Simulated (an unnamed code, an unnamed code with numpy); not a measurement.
# Carriers in ZrO2, part 2 of 2

How do electrons and holes move in ZrO2? Find the band edges, their curvature and the transport coefficients against doping.

unnamed code; DFT PBEsol, scalar-relativistic, plane waves, PAW; PAW set soft_1.

So far, gap on the ground-state mesh (eV): 3.60 in steps 2, 3, 4 and 8.

## 9. Transport from the interpolated bands

Boltzmann transport with one relaxation time: doping only moves the chemical potential, and τ drops out of the Seebeck and Hall coefficients.

This step: DFT PBEsol, scalar-relativistic, plane waves, PAW; PAW set soft_1 (unnamed code with numpy post-processing).

This step gave:

```
hole density-of-states mass at 300 K     : 3.89 m_e, all valleys
electron density-of-states mass at 300 K : 2.43 m_e, all valleys; rough where light
gap used                                 : 3.595 eV
```

Rigid bands, constant relaxation time; rows that the mesh does not resolve are left out. Transport, by row, the first 40 of 48 rows:

```tsv
T (K)	doping (cm^-3, + holes)	mu - E_VBM (eV)	S x (uV/K)	S y (uV/K)	S z (uV/K)	sigma/tau x (1/(Ω m s))	sigma/tau y (1/(Ω m s))	sigma/tau z (1/(Ω m s))	kappa_e/tau x (W/(m K s))	kappa_e/tau y (W/(m K s))	kappa_e/tau z (W/(m K s))	S² sigma/tau x (W/(m K² s))	S² sigma/tau y (W/(m K² s))	S² sigma/tau z (W/(m K² s))	R_H, B along z (cm³/C)	Lorenz number (1e-8 V²/K²)	conductivity mass (m_e)	minority/majority carriers	mean S with tau ~ 1/DOS (uV/K)
300	-1.00e21	3.745	-66.6	-58	-69.9	2.44e19	1.52e19	7.06e18	1.64e14	1.10e14	4.60e13	1.09e11	5.09e10	3.45e10	-0.00604	2.29	1.81	2.40e-64	-24.4
300	-3.00e20	3.655	-134.3	-108.2	-145.8	7.80e18	6.00e18	2.04e18	4.67e13	3.48e13	1.26e13	1.41e11	7.02e10	4.33e10	-0.0204	1.98	1.6	2.50e-62	-87.2
300	-1.00e20	3.607	-220.2	-187.7	-229	2.56e18	2.24e18	6.46e17	1.43e13	1.13e13	3.91e12	1.24e11	7.88e10	3.39e10	-0.061	1.81	1.55	4.90e-61	-166.6
300	-3.00e19	3.568	-321.8	-286.5	-327.9	7.55e17	6.99e17	1.91e17	4.09e12	3.30e12	1.13e12	7.82e10	5.74e10	2.05e10	-0.203	1.73	1.54	7.20e-60	-264.2
300	-1.00e19	3.538	-416.1	-379.8	-421.1	2.50e17	2.36e17	6.33e16	1.34e12	1.09e12	3.74e11	4.33e10	3.40e10	1.12e10	-0.609	1.7	1.54	7.00e-59	-357
300	-3.00e18	3.506	-519.7	-483.1	-524.4	7.50e16	7.10e16	1.90e16	4.01e11	3.27e11	1.12e11	2.02e10	1.66e10	5.22e9	-2.03	1.7	1.54	8.00e-58	-460.1
300	-1.00e18	3.478	-614.3	-577.6	-618.9	2.50e16	2.37e16	6.32e15	1.33e11	1.09e11	3.72e10	9.43e9	7.91e9	2.42e9	-6.09	1.69	1.54	7.30e-57	-554.6
300	-1.00e17	3.418	-812.7	-776	-817.2	2.50e15	2.37e15	6.32e14	1.33e10	1.09e10	3.72e9	1.65e9	1.43e9	4.22e8	-60.9	1.69	1.54	7.30e-55	-752.9
300	1.00e17	0.1955	859.1	889.2	877.1	1.95e14	2.07e15	1.27e15	1.06e9	1.02e10	6.63e9	1.44e8	1.64e9	9.75e8	53.6	1.69	2.39	7.30e-55	832.4
300	1.00e18	0.1359	660.7	690.8	678.8	1.95e15	2.07e16	1.27e16	1.06e10	1.02e11	6.63e10	8.50e8	9.88e9	5.84e9	5.36	1.69	2.39	7.30e-57	634.1
300	3.00e18	0.1074	566.2	596.2	584.2	5.84e15	6.21e16	3.80e16	3.17e10	3.06e11	1.99e11	1.87e9	2.21e10	1.30e10	1.79	1.69	2.39	8.10e-58	539.7
300	1.00e19	0.076	462.8	492.7	480.8	1.94e16	2.07e17	1.27e17	1.06e11	1.02e12	6.62e11	4.16e9	5.03e10	2.93e10	0.535	1.69	2.39	7.20e-59	437
300	3.00e19	0.0469	369.2	398.6	387.2	5.79e16	6.22e17	3.79e17	3.17e11	3.05e12	1.98e12	7.89e9	9.89e10	5.68e10	0.178	1.68	2.39	7.80e-60	345.1
300	1.00e20	0.0131	269	296.6	286.6	1.89e17	2.08e18	1.26e18	1.06e12	1.01e13	6.56e12	1.37e10	1.83e11	1.03e11	0.0525	1.68	2.4	6.30e-61	250.6
300	3.00e20	-0.0223	183.4	205.2	199	5.37e17	6.30e18	3.72e18	3.28e12	3.04e13	1.95e13	1.81e10	2.65e11	1.48e11	0.0168	1.68	2.4	5.40e-62	177
300	1.00e21	-0.0782	112.7	105.4	109.8	1.58e18	2.10e19	1.22e19	1.29e13	1.09e14	6.91e13	2.01e10	2.34e11	1.47e11	0.00417	1.83	2.43	1.90e-63	105.1
600	-1.00e21	3.725	-124.8	-118.9	-142.2	2.25e19	1.46e19	6.64e18	2.57e14	1.92e14	9.18e13	3.51e11	2.06e11	1.34e11	-0.00607	2.06	1.93	3.00e-32	-67.1
600	-3.00e20	3.622	-210.7	-190.7	-226.6	7.26e18	5.11e18	2.02e18	7.77e13	6.00e13	2.52e13	3.22e11	1.86e11	1.04e11	-0.0205	1.89	1.76	7.30e-31	-148.5
600	-1.00e20	3.552	-300.7	-275.8	-316.3	2.45e18	1.82e18	6.69e17	2.54e13	1.98e13	8.08e12	2.21e11	1.38e11	6.70e10	-0.0615	1.8	1.71	8.50e-30	-237
600	-3.00e19	3.485	-403	-376.3	-418.4	7.36e17	5.58e17	2.00e17	7.55e12	5.92e12	2.39e12	1.20e11	7.90e10	3.50e10	-0.205	1.77	1.7	1.00e-28	-338.6
600	-1.00e19	3.426	-497.3	-470.1	-512.6	2.46e17	1.87e17	6.66e16	2.51e12	1.97e12	7.93e11	6.07e10	4.14e10	1.75e10	-0.615	1.76	1.69	9.60e-28	-432.6
600	-3.00e18	3.364	-600.9	-573.5	-616.2	7.37e16	5.63e16	2.00e16	7.52e11	5.91e11	2.37e11	2.66e10	1.85e10	7.58e9	-2.05	1.76	1.69	1.10e-26	-536.1
600	-1.00e18	3.307	-695.5	-668.1	-710.8	2.46e16	1.88e16	6.65e15	2.51e11	1.97e11	7.91e10	1.19e10	8.39e9	3.36e9	-6.15	1.76	1.69	9.70e-26	-630.7
600	-1.00e17	3.188	-893.9	-866.5	-909.2	2.46e15	1.88e15	6.65e14	2.51e10	1.97e10	7.91e9	1.96e9	1.41e9	5.50e8	-61.5	1.75	1.69	9.80e-24	-829.1
600	1.00e17	0.4481	1013	949.2	955.2	2.03e14	2.01e15	1.22e15	3.80e9	1.61e10	1.05e10	2.08e8	1.81e9	1.11e9	38.1	1.48	2.46	9.80e-24	928.4
600	1.00e18	0.329	814.4	750.8	756.7	2.03e15	2.01e16	1.22e16	3.80e10	1.61e11	1.05e11	1.35e9	1.13e10	6.98e9	3.81	1.48	2.46	9.70e-26	730
600	3.00e18	0.2722	719.8	656.1	662.1	6.10e15	6.03e16	3.66e16	1.14e11	4.82e11	3.15e11	3.16e9	2.59e10	1.60e10	1.27	1.48	2.46	1.10e-26	635.4
600	1.00e19	0.2097	616.4	552.3	558.4	2.03e16	2.01e17	1.22e17	3.80e11	1.61e12	1.05e12	7.72e9	6.13e10	3.80e10	0.38	1.48	2.46	9.70e-28	531.8
600	3.00e19	0.1523	522.5	457.7	463.9	6.10e16	6.02e17	3.66e17	1.14e12	4.83e12	3.16e12	1.67e10	1.26e11	7.87e10	0.126	1.48	2.46	1.10e-28	437.5
600	1.00e20	0.088	421.6	353.9	360.7	2.04e17	2.00e18	1.22e18	3.82e12	1.62e13	1.05e13	3.62e10	2.51e11	1.58e11	0.0372	1.49	2.47	9.20e-30	335.1
600	3.00e20	0.0252	334.7	259.2	267.4	6.17e17	5.99e18	3.64e18	1.16e13	4.95e13	3.19e13	6.92e10	4.02e11	2.60e11	0.0118	1.51	2.48	9.10e-31	243.5
600	1.00e21	-0.0587	253.8	155.6	167.2	2.22e18	1.94e19	1.20e19	3.96e13	1.76e14	1.10e14	1.43e11	4.71e11	3.35e11	0.00302	1.61	2.51	5.40e-32	144.3
900	-1.00e21	3.692	-163.6	-162.6	-197.2	2.03e19	1.35e19	6.54e18	2.86e14	2.23e14	1.25e14	5.42e11	3.57e11	2.54e11	-0.00621	1.75	2.1	2.20e-21	-105.1
900	-3.00e20	3.568	-258.2	-248.4	-288.1	6.52e18	4.48e18	1.98e18	8.97e13	7.20e13	3.70e13	4.35e11	2.77e11	1.65e11	-0.0209	1.7	1.95	3.70e-20	-194.3
900	-1.00e20	3.473	-350.2	-337.2	-379.2	2.21e18	1.55e18	6.62e17	3.01e13	2.44e13	1.22e13	2.71e11	1.76e11	9.52e10	-0.0627	1.67	1.91	3.80e-19	-285
900	-3.00e19	3.376	-453	-438.8	-481.7	6.68e17	4.72e17	1.99e17	9.04e12	7.36e12	3.65e12	1.37e11	9.09e10	4.61e10	-0.209	1.66	1.89	4.40e-18	-387.3
900	-1.00e19	3.29	-547.4	-532.9	-576	2.23e17	1.58e17	6.62e16	3.01e12	2.46e12	1.21e12	6.68e10	4.49e10	2.20e10	-0.627	1.66	1.89	4.00e-17	-481.6
900	-3.00e18	3.196	-651	-636.4	-679.6	6.70e16	4.75e16	1.98e16	9.04e11	7.37e11	3.64e11	2.84e10	1.92e10	9.17e9	-2.09	1.66	1.89	4.40e-16	-585.2
900	-1.00e18	3.111	-745.7	-731	-774.2	2.23e16	1.58e16	6.62e15	3.01e11	2.46e11	1.21e11	1.24e10	8.46e9	3.97e9	-6.27	1.66	1.89	4.00e-15	-679.9
900	-1.00e17	2.933	-944.1	-929.4	-972.6	2.23e15	1.58e15	6.62e14	3.01e10	2.46e10	1.21e10	1.99e9	1.37e9	6.26e8	-62.7	1.66	1.89	4.00e-13	-878.3
```

Mean of the diagonal. Table of Seebeck coefficient by p-type doping:

```tsv
p-type doping (cm^-3)	300 K (μV/K)	600 K (μV/K)	900 K (μV/K)
1.0e17	875	972	1020
1.0e18	677	774	822
3.0e18	582	679	727
1.0e19	479	576	624
3.0e19	385	481	529
1.0e20	284	379	425
3.0e20	196	287	331
1.0e21	109	192	229
```

The density of states has structure finer than the step of the table below, so its rows give means over 0.25 eV, whole bins alone (the curve runs from -1.5 to 5.06 eV). Peaks (eV: height): -1.300: 15.3, -0.940: 15.4, -0.620: 15.1, 4.260: 8.48, 4.700: 10.4.

Density of states against energy, zero at the valence-band maximum; means over each step:

```tsv
energy (eV)	density of states (states/eV/cell)
-1.25	12.6
-1.00	12.8
-0.75	13.3
-0.50	9.66
-0.25	3.43
0.00	0.987
0.25	0
0.50	0
0.75	0
1.00	0
1.25	0
1.50	0
1.75	0
2.00	0
2.25	0
2.50	0
2.75	0
3.00	0
3.25	0
3.50	0.0589
3.75	1.58
4.00	3.92
4.25	7.40
4.50	6.99
4.75	9.53
```

Settings: bands on 6×6×6 points, 480 star functions (5 a point), sums on 33×33×33; no shift of the gap.

The thermal density-of-states mass of electrons, 2.4 mₑ, agrees with 2.3 mₑ from the curvature and the valley count.

## 10. Results

```json
{
 "gap": "3.595 eV, indirect",
 "valence-band maximum": "Γ",
 "conduction-band minimum": "Y",
 "electron masses (mₑ)": "0.966, 0.993, 12",
 "hole masses (mₑ)": "1.89, 2.09, 16.1",
 "Seebeck coefficient at 300 K, n-type 1e19 cm⁻³ (x, y, z)": "-416, -380, -421 µV/K",
 "Seebeck coefficient at 300 K, p-type 1e19 cm⁻³ (x, y, z)": "463, 493, 481 µV/K"
}
```

What this shows: ZrO2 has an indirect gap of 3.60 eV at this level, from Γ to Y, with conductivity masses of 1.4 mₑ (from the curvature) for electrons and 2.8 mₑ for holes. The conduction valley is strongly anisotropic: its heaviest mass is 12 times its lightest. At 1e20 cm⁻³ and 300 K the power factor over τ is larger for holes, by a factor of 1.3; equal relaxation times are assumed, which favours heavy bands. Between 1e17 and 1e18 cm⁻³ the Seebeck coefficient of holes falls by 198 µV/K, the (k/e) ln 10 = 198 µV/K a decade of a non-degenerate gas. Semilocal functionals usually give gaps that are too small, and light masses that are too light along with them. Spin–orbit coupling is left out, which can shift and split bands of the heavier elements. The PAW files were made for PBE, whichever functional acts on the valence electrons.

Measured cost of this study's runs, whether or not they are used above (unnamed code, PBEsol, ZrO2, 12 atoms, k-mesh 4×4×4, cutoff 600 eV), all on 4 threads of Intel Xeon Platinum 8488C (Sapphire Rapids), shared host:

| run | dense mesh | runs | wall time |
| --- | --- | --- | --- |
| SCF | – | 1 | 6.4 s |
| cell relaxation | – | 2 | 34 to 49 s each |
| SCF, dense-mesh levels and bands, from a saved state | 6×6×6 | 1 | 17 s |
| SCF and states at listed k-points, from a saved state | – | 3 | 5.7 to 28 s each |

Each time is that of one step. Some steps read the files of earlier runs, which need not all be listed here.

[Launcher and loader lines and one remark on files are left out of these logs.]

[Logs are printed without paths, hosts, clocks, repeated set-up lines and the standing remarks that a program may print on its own settings, such as how far it seeks lower states.]

[Hosts, paths, dates, database ids (printed as entryN), source tags and the programs' standing remarks are cut or masked in the printed files.]
